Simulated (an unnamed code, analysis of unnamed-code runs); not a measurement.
## SiC (P6_3mc): V_C (C site 1), q = −1

How does the lattice of SiC (P6_3mc) respond to V_C (C site 1) at charge −1, and which states lie at the filling edge? The model is a cell of 256 host atoms with 1 C taken out.

Main program and level: unnamed code; plane-wave PAW DFT, PBE; relaxation and single points of a defect supercell at fixed charge in a uniform background.

## Step 1: The starting structure

The cell holds 255 atoms: 128 Si and 127 C. Cell: a = 12.377 Å, b = 12.377 Å, c = 20.258 Å, α = 90.0°, β = 90.0°, γ = 120.0°. It derives from SiC (space group P6_3mc). Nearest the centre at fractional (0.667, 0.583, 0.469): Si227 at 1.89 Å, Si243 at 1.89 Å, Si164 at 1.89 Å, Si163 at 1.90 Å, C236 at 3.09 Å, C252 at 3.09 Å, C172 at 3.09 Å, C231 at 3.09 Å. The cell carries charge −1.

Known beforehand: the electronic dielectric constant, (7.02, 7.02, 7.32), and the static one, (10.34, 10.34, 11.03), computed on the host (DFPT, PBE).

The cell's shortest repeat is 12.4 Å.

The total moment is held at 1 μB.

## Step 2: Geometry, PBE

Each atom starts 0.05 Å or so off its site in a random direction: a symmetric start keeps its symmetry, and would miss off-centre moves and Jahn–Teller distortions. Forces are taken at the zone centre alone. The cell holds 1 electron more than the neutral one, with a uniform background that keeps it neutral on the whole. The electron count is odd, so at least one spin is unpaired; this run locks the moment at 1 μB.

qm1_M1.relax_smeared/input.yaml

```yaml
crystal:
  lattice:
    - [12.3765506, 1.2e-07, 0.0]
    - [-6.1882754, 10.71840718, 0.0]
    - [0.0, 0.0, 20.25839742]
  atoms:
    - { symbol: Si, position: [0.0, 0.0, 0.24992429] }
    - { symbol: Si, position: [0.08333333, 0.16666667, 0.1249519] }
[... 1 atom line left out ...]
    - { symbol: Si, position: [0.0, 0.0, 0.49992429] }
[... 31 atom lines left out ...]
    - { symbol: Si, position: [0.0, 0.5, 0.49992429] }
[... 15 atom lines left out ...]
    - { symbol: Si, position: [0.0, 0.75, 0.49992429] }
[... 1 atom line left out ...]
    - { symbol: C, position: [0.0, 0.75, 0.34365169] }
[... 6 atom lines left out ...]
    - { symbol: C, position: [0.0, 0.75, 0.59365169] }
[... 21 atom lines left out ...]
    - { symbol: Si, position: [0.41666667, 0.33333333, 0.3749519] }
    - { symbol: Si, position: [0.25, 0.25, 0.49992429] }
[... 3 atom lines left out ...]
    - { symbol: C, position: [0.41666667, 0.33333333, 0.46897211] }
[... 1 atom line left out ...]
    - { symbol: Si, position: [0.33333333, 0.41666667, 0.6249519] }
[... 8 atom lines left out ...]
    - { symbol: Si, position: [0.41666667, 0.58333333, 0.3749519] }
    - { symbol: Si, position: [0.25, 0.5, 0.49992429] }
[... 3 atom lines left out ...]
    - { symbol: C, position: [0.41666667, 0.58333333, 0.46897211] }
[... 42 atom lines left out ...]
    - { symbol: Si, position: [0.66666667, 0.33333333, 0.3749519] }
    - { symbol: Si, position: [0.5, 0.25, 0.49992429] }
[... 1 atom line left out ...]
    - { symbol: C, position: [0.5, 0.25, 0.34365169] }
[... 1 atom line left out ...]
    - { symbol: C, position: [0.66666667, 0.33333333, 0.46897211] }
[... 1 atom line left out ...]
    - { symbol: Si, position: [0.58333333, 0.41666667, 0.6249519] }
[... 2 atom lines left out ...]
    - { symbol: C, position: [0.5, 0.25, 0.59365169] }
[... 5 atom lines left out ...]
    - { symbol: Si, position: [0.66666667, 0.58333333, 0.3749519] }
    - { symbol: Si, position: [0.5, 0.5, 0.49992429] }
[... 1 atom line left out ...]
    - { symbol: C, position: [0.5, 0.5, 0.34365169] }
[... 2 atom lines left out ...]
    - { symbol: Si, position: [0.58333333, 0.66666667, 0.6249519] }
[... 2 atom lines left out ...]
    - { symbol: C, position: [0.5, 0.5, 0.59365169] }
[... 5 atom lines left out ...]
    - { symbol: Si, position: [0.66666667, 0.83333333, 0.3749519] }
    - { symbol: Si, position: [0.5, 0.75, 0.49992429] }
[... 1 atom line left out ...]
    - { symbol: C, position: [0.5, 0.75, 0.34365169] }
[... 1 atom line left out ...]
    - { symbol: C, position: [0.66666667, 0.83333333, 0.46897211] }
[... 4 atom lines left out ...]
    - { symbol: C, position: [0.5, 0.75, 0.59365169] }
[... 6 atom lines left out ...]
    - { symbol: Si, position: [0.75, 0.0, 0.49992429] }
[... 15 atom lines left out ...]
    - { symbol: Si, position: [0.75, 0.25, 0.49992429] }
[... 5 atom lines left out ...]
    - { symbol: Si, position: [0.83333333, 0.41666667, 0.6249519] }
[... 6 atom lines left out ...]
    - { symbol: Si, position: [0.75, 0.5, 0.24992429] }
[... 1 atom line left out ...]
    - { symbol: Si, position: [0.91666667, 0.58333333, 0.3749519] }
    - { symbol: Si, position: [0.75, 0.5, 0.49992429] }
[... 1 atom line left out ...]
    - { symbol: C, position: [0.75, 0.5, 0.34365169] }
[... 1 atom line left out ...]
    - { symbol: C, position: [0.91666667, 0.58333333, 0.46897211] }
[... 1 atom line left out ...]
    - { symbol: Si, position: [0.83333333, 0.66666667, 0.6249519] }
[... 2 atom lines left out ...]
    - { symbol: C, position: [0.75, 0.5, 0.59365169] }
[... 3 atom lines left out ...]
    - { symbol: Si, position: [0.75, 0.75, 0.24992429] }
[... 1 atom line left out ...]
    - { symbol: Si, position: [0.91666667, 0.83333333, 0.3749519] }
    - { symbol: Si, position: [0.75, 0.75, 0.49992429] }
[... 1 atom line left out ...]
    - { symbol: C, position: [0.75, 0.75, 0.34365169] }
[... 1 atom line left out ...]
    - { symbol: C, position: [0.91666667, 0.83333333, 0.46897211] }
[... 1 atom line left out ...]
    - { symbol: Si, position: [0.83333333, 0.91666667, 0.6249519] }
[... 2 atom lines left out ...]
    - { symbol: C, position: [0.75, 0.75, 0.59365169] }
[... 2 atom lines left out ...]
    - { symbol: C, position: [0.91666667, 0.83333333, 0.96897211] }
  host:
    repeats: [4, 4, 2]
    atoms:
      - { symbol: Si, position: [0.0, 0.0, 0.49984858] }
      - { symbol: Si, position: [0.33333333, 0.66666667, 0.24990381] }
      # ... 6 more atoms of the perfect host
total_charge: -1
basis:
  ecutwfc: 420
  xc_grid: 2
hamiltonian:
  xc: pbe
kpoints:
  mp_grid: { grid: [1, 1, 1] }
magnetization:
  spin_polarized: true
  initial_magnetization: 1
  spin_locking: { lock_magnetization: hard }
scf:
  occupations: { method: fermi_dirac, width: 0.01 }
  max_iter: 100
output:
  forces: true
  charged_corrections:
    epsilon: [7.02, 7.02, 7.32]
    static_epsilon: [10.34, 10.34, 11.03]
    defect_position: [0.666667, 0.583333, 0.468972]
relax:
  f_tol: 0.01
  max_steps: 80
  random_displacement: { amplitude: 0.05, seed: 8811 }
checkpoint:
  write: "../qm1_M1.relax_smeared.run"
  compress: false
  write_wavefunctions: true
  write_every: 100000
```

Launch:

```
> dft run input.yaml --threads 12 --pin off --max-ram 56524MiB --backend cuda --events-out ev --progress --plain --runs-dir out
```

Numbers of over 12 decimals in the logs are rounded to 6 here.

Log:

```text
[... repeated set-up lines and file paths are left out, and long positions are rounded to six places ...]
Engine: dft, aarch64-unknown-linux-gnu
[...]
Pseudopotential: Si, paw, valence charge 4, recommended cutoff 420 eV (normal), Si.paw
Pseudopotential: C, paw, valence charge 4, recommended cutoff 420 eV (normal), C.paw
Functional definition: PBE
[...]
Crystal: 255 atoms, lattice volume = 2687.416 Å³
Basis set: ecut = 420 eV, 52633 PW (Γ), exchange–correlation on 180×180×288 points (8 copies of the dense FFT grid, shifted against one another)
Bands: 766, of which v1, the nominal top of the filled ones, is band 511 counted from 1 (510 counted from 0)
[...]
k-points: 1
[...]
Functional: x = pbe(κ = 0.804, μ = 0.219515), c = pbe(β = 0.066725)
[...]
spin=Collinear: Resta preconditioning applied to the charge; magnetization (m = ρ↑ − ρ↓) channel mixes plain (no charge-response kernel on spin).
[...]
SCF 1 converged in 20 iterations: F = -113274.046157 eV  dr2 = 1.48e-7
[...]
relax step   1: F+E_penalty+E_count = -113274.04615664 eV  Δ(F+E_penalty+E_count) = +0.000e0 eV  max|allowed force component| = 2.364e0 eV/Å  Δτ_max = 0.0000 Å  (20 SCF iters, dr2 threshold 2.50e-6 eV [...]
[... the SCF cycles and remarks between the steps are left out from here to the last step ...]
relax step   9: F+E_penalty+E_count = -113282.04805979 eV  Δ(F+E_penalty+E_count) = -3.749e-3 eV  max|allowed force component| = 2.247e-2 eV/Å  Δτ_max = 0.0420 Å  (8 SCF iters, accepted)
relax step  10: F+E_penalty+E_count = -113282.04889336 eV  Δ(F+E_penalty+E_count) = -8.336e-4 eV  max|allowed force component| = 2.352e-2 eV/Å  Δτ_max = 0.0250 Å  (7 SCF iters, accepted)
[...]
relax step  13: F+E_penalty+E_count = -113282.04928202 eV  Δ(F+E_penalty+E_count) = -1.683e-4 eV  max|allowed force component| = 4.628e-3 eV/Å  Δτ_max = 0.0032 Å  (6 SCF iters, accepted)
[...]
```

Wall time 33 s (1 × NVIDIA GB200 with 12 threads of Arm Neoverse V2, shared host); peak memory 3.6 GiB.

Relaxation path:

| step | energy less that of the first step (eV) | largest force component (eV/Å) |
| --- | --- | --- |
| 1 | 0.0000 | 2.3638 |
| 5 | -7.9846 | 0.2195 |
| 9 | -8.0019 | 0.0225 |
| 13 | -8.0031 | 0.0046 |

The atoms that moved most (Å, from the sites as typed, ahead of the random displacement, the mean shift of all atoms taken out):

| atom | dx | dy | dz | length |
| --- | --- | --- | --- | --- |
| Si243 | -0.178 | -0.198 | 0.058 | 0.272 |
| Si164 | 0.081 | 0.252 | 0.059 | 0.271 |
| C88 | 0.054 | 0.122 | 0.010 | 0.133 |
| C247 | -0.078 | -0.107 | 0.010 | 0.133 |
| C229 | 0.033 | -0.019 | -0.044 | 0.058 |
| Si4 | -0.029 | -0.048 | 0.001 | 0.056 |
| Si84 | 0.026 | 0.049 | 0.001 | 0.056 |
| C172 | -0.009 | 0.005 | 0.053 | 0.054 |

The largest force component ends at 0.0046 eV/Å, within the tolerance of 0.01 eV/Å. The energy fell by 8.00 eV, counted from the randomly displaced start.

Neighbours of the ideal centre at the end:

| atom | distance (Å) |
| --- | --- |
| Si243 | 1.737 |
| Si164 | 1.742 |
| Si227 | 1.879 |
| Si163 | 1.907 |
| C247 | 2.960 |
| C88 | 2.964 |
| C236 | 3.104 |
| C231 | 3.110 |
| C152 | 3.111 |
| C183 | 3.114 |
| C104 | 3.117 |
| C245 | 3.127 |
| C166 | 3.128 |
| C252 | 3.137 |
| C172 | 3.140 |
| C229 | 3.163 |

## Step 3: Single point

Defect states can disperse in a cell of this size, so the energy is taken again at a 2×2×2 shifted mesh, on the relaxed structure. This run also reports how far each state near the gap is spread, and the spin density at the nuclei.

The sampling is now a 2×2×2 shifted mesh.

qm1_M1.point/input.yaml

```yaml
crystal:
  checkpoint: "../qm1_M1.relax_smeared.run"
  host: checkpoint
total_charge: -1
basis:
  ecutwfc: 420
  xc_grid: 2
hamiltonian:
  xc: pbe
kpoints:
  mp_grid: { grid: [2, 2, 2], shift: [0.5, 0.5, 0.5] }
magnetization:
  spin_polarized: true
  initial_magnetization: 1
  spin_locking: { lock_magnetization: hard }
scf:
  occupations: { method: fermi_dirac, width: 0.01 }
  max_iter: 100
output:
  forces: true
  eigenvalues: true
  charged_corrections:
    epsilon: [7.02, 7.02, 7.32]
    static_epsilon: [10.34, 10.34, 11.03]
    defect_position: [0.666667, 0.583333, 0.468972]
  eigenstates: { localisation: true }
  populations: true
  efg: {}
checkpoint:
  read: "../qm1_M1.relax_smeared.run"
  write: "../qm1_M1.point.run"
  compress: false
  write_wavefunctions: false
  write_every: 100000
```

Log:

```text
crystal.checkpoint: the structure is that of <dir>, a `relax` run, at its step 13: its result, under pbe at a charge of -1 e; 255 atoms read, 0 with a starting moment; crystal.structure_sha256 for thi [...]
[...]
Crystal: 255 atoms, lattice volume = 2687.416 Å³
Basis set: ecut = 420 eV, 52633 PW (Γ), exchange–correlation on 180×180×288 points (8 copies of the dense FFT grid, shifted against one another)
Bands: 766, of which v1, the nominal top of the filled ones, is band 511 counted from 1 (510 counted from 0)
[...]
SCF iter   2: F=—  HF=-113290.059227 eV  |F-HF|=—  |Δ(HF+E_count)|=   3.26e-2  Δρ=7.80e-4 (↑7.70e-4 ↓7.80e-4)  dr2=6.31e-2  dr2_m=7.44e-4  M=1.000 μB ∫|m|=1.116 μB  β_m=0.50  ethr=1.74e-5  ⟨swp⟩=2.8   [...]
[...]
SCF iter   4: F=—  HF=-113290.048548 eV  |F-HF|=—  |Δ(HF+E_count)|=   3.40e-3  Δρ=4.40e-5 (↑4.29e-5 ↓4.40e-5)  dr2=1.73e-4  dr2_m=5.05e-6  M=1.000 μB ∫|m|=1.115 μB  β_m=0.77  ethr=3.62e-7  ⟨swp⟩=2.0   [...]
SCF iter   5: F=—  HF=-113290.049749 eV  |F-HF|=—  |Δ(HF+E_count)|=   1.20e-3  Δρ=1.37e-5 (↑1.16e-5 ↓1.37e-5)  dr2=1.18e-5  dr2_m=1.23e-6  M=1.000 μB ∫|m|=1.115 μB  β_m=0.88  ethr=1.70e-8  ⟨swp⟩=2.0   [...]
[...]
SCF 1 converged in 9 iterations: F = -113290.049230 eV  dr2 = 2.55e-9
[...]
SCF converged after 9 iterations
[...]
spilling = 0.009784 (of n_electrons = 1021.000000)
[...]
```

The job ended after 51 s (1 × NVIDIA GB200 with 12 threads; peak memory 10 GiB; 7.9 min of CPU time).

Under PBE at a 2×2×2 shifted mesh the largest force component on this structure is 0.25 eV/Å, so it isn't at rest in these settings.

From eigenstates.tsv, first k-point; energies on the run's zero. The participation number counts the atoms that a state is spread over, of 255; bands count from 0.

| spin | band | energy (eV) | occupation | participation | largest share on | share |
| --- | --- | --- | --- | --- | --- | --- |
| down | 504 | 8.947 | 1.00 | 158.5 | C159 | 0.02 |
| down | 505 | 8.970 | 1.00 | 162.0 | C111 | 0.01 |
| down | 506 | 8.999 | 1.00 | 173.8 | C8 | 0.01 |
| down | 507 | 9.087 | 1.00 | 179.7 | C8 | 0.01 |
| down | 508 | 9.126 | 1.00 | 143.1 | C8 | 0.02 |
| down | 509 | 10.850 | 1.00 | 13.7 | Si163 | 0.19 |
| down | 510 | 11.523 | 0.00 | 13.2 | Si227 | 0.22 |
| down | 511 | 11.778 | 0.00 | 14.1 | Si243 | 0.16 |
| down | 512 | 12.086 | 0.00 | 212.9 | Si11 | 0.01 |
| down | 513 | 12.110 | 0.00 | 199.6 | Si209 | 0.01 |
| down | 514 | 12.229 | 0.00 | 223.0 | Si11 | 0.01 |
| up | 505 | 8.968 | 1.00 | 161.8 | C111 | 0.01 |
| up | 506 | 8.998 | 1.00 | 173.8 | C8 | 0.01 |
| up | 507 | 9.084 | 1.00 | 177.9 | C8 | 0.01 |
| up | 508 | 9.123 | 1.00 | 145.2 | C8 | 0.02 |
| up | 509 | 10.732 | 1.00 | 14.3 | Si163 | 0.16 |
| up | 510 | 11.043 | 1.00 | 11.7 | Si227 | 0.22 |
| up | 511 | 11.652 | 0.00 | 13.7 | Si243 | 0.16 |
| up | 512 | 12.082 | 0.00 | 215.8 | Si11 | 0.01 |
| up | 513 | 12.101 | 0.00 | 204.8 | Si209 | 0.01 |
| up | 514 | 12.221 | 0.00 | 235.0 | Si11 | 0.01 |
| up | 515 | 12.236 | 0.00 | 127.0 | Si66 | 0.01 |

Under PBE at the first k-point of a 2×2×2 shifted mesh, the highest filled state is spin up, spread over 12 of 255 atoms, and the lowest empty one, 0.48 eV above it, is spin down, spread over 13 of 255 atoms.

The largest moments in the atoms' spheres: Si227 0.08, Si163 0.04, C236 0.03, C104 0.02, C183 0.02, C166 0.01 μB.

Isotropic hyperfine couplings from the contact spin densities (Fermi contact term with core polarisation, no dipolar part), the largest:

| atom | isotope | distance from the centre (Å) | contact spin density (e/Å³) | A (MHz) |
| --- | --- | --- | --- | --- |
| Si227 | 29Si | 1.88 | 2.54 | -334.9 |
| Si163 | 29Si | 1.91 | 1.25 | -164.0 |
| C236 | 13C | 3.10 | 0.247 | 41.2 |
| Si217 | 29Si | 4.77 | 0.233 | -30.7 |
| C183 | 13C | 3.11 | 0.114 | 19.0 |
| C104 | 13C | 3.12 | 0.113 | 18.8 |
| Si211 | 29Si | 4.77 | 0.119 | -15.7 |
| Si36 | 29Si | 4.77 | 0.119 | -15.7 |
| Si240 | 29Si | 4.79 | 0.101 | -13.2 |
| Si161 | 29Si | 4.79 | 0.100 | -13.2 |

## Step 4: Summary of results

```yaml
charge: −1
total_moment: 1.00 μB, locked in the input
energy_gained_in_the_first_finished_relaxation_of_this_state_as_set_up: 8.00 eV, from the randomly displaced start
largest_displacement_from_the_ideal_sites: 0.27 Å
atoms_nearest_to_the_centre: Si 1.74, Si 1.74, Si 1.88, Si 1.91, C 2.96, C 2.96 Å
correction_by_place_levels_image_charge_and_alignment_pbe: 0.16 eV
highest_filled_state_at_the_first_k_point: spin up, spread over 12 of 255 atoms
lowest_empty_state_at_the_first_k_point: 0.48 eV above it, spin down, spread over 13 of 255 atoms
```

In words: At charge −1 the cell relaxes by 8.00 eV from its start (a figure that depends in part on that start) in its first finished relaxation; after the last one (PBE) atoms stand up to 0.27 Å from the ideal sites; at the first k-point the highest filled state is spread over 12 of 255 atoms and the lowest empty one lies 0.48 eV above it. place-levels (PBE) holds charge −1 at 1 μB, and puts (0/−1) at 2.08 eV above the valence top, with a gap of 2.23 eV. The energy fell by 8.003 eV from the randomly displaced start; against the sites as typed, Si243 ends farthest off, by 0.27 Å, once the mean shift is taken out. Against a neutral run at the same places, place-levels reads the difference in charge as narrow (1.32 Å where it is widest against the cell, wide from 1.86 Å); the carrier so read can be that of either run. Keep in mind: PBE makes the gap too small and tends to spread out bound carriers; force components of up to 0.25 eV/Å remain in a run at the final settings.

[Logs are printed without paths, hosts, clocks, repeated set-up lines and the standing remarks that a program may print on its own settings, such as how far it seeks lower states.]

[Hosts, paths, dates, database ids (printed as entryN), source tags and the programs' standing remarks are cut or masked in the printed files.]

[A defect's name tells the site on which it was built; relaxed atoms can leave that site.]

[For some hosts the program warned that the k-mesh of the response run may be too coarse for force constants and the static dielectric constant; such warnings are not shown here.]
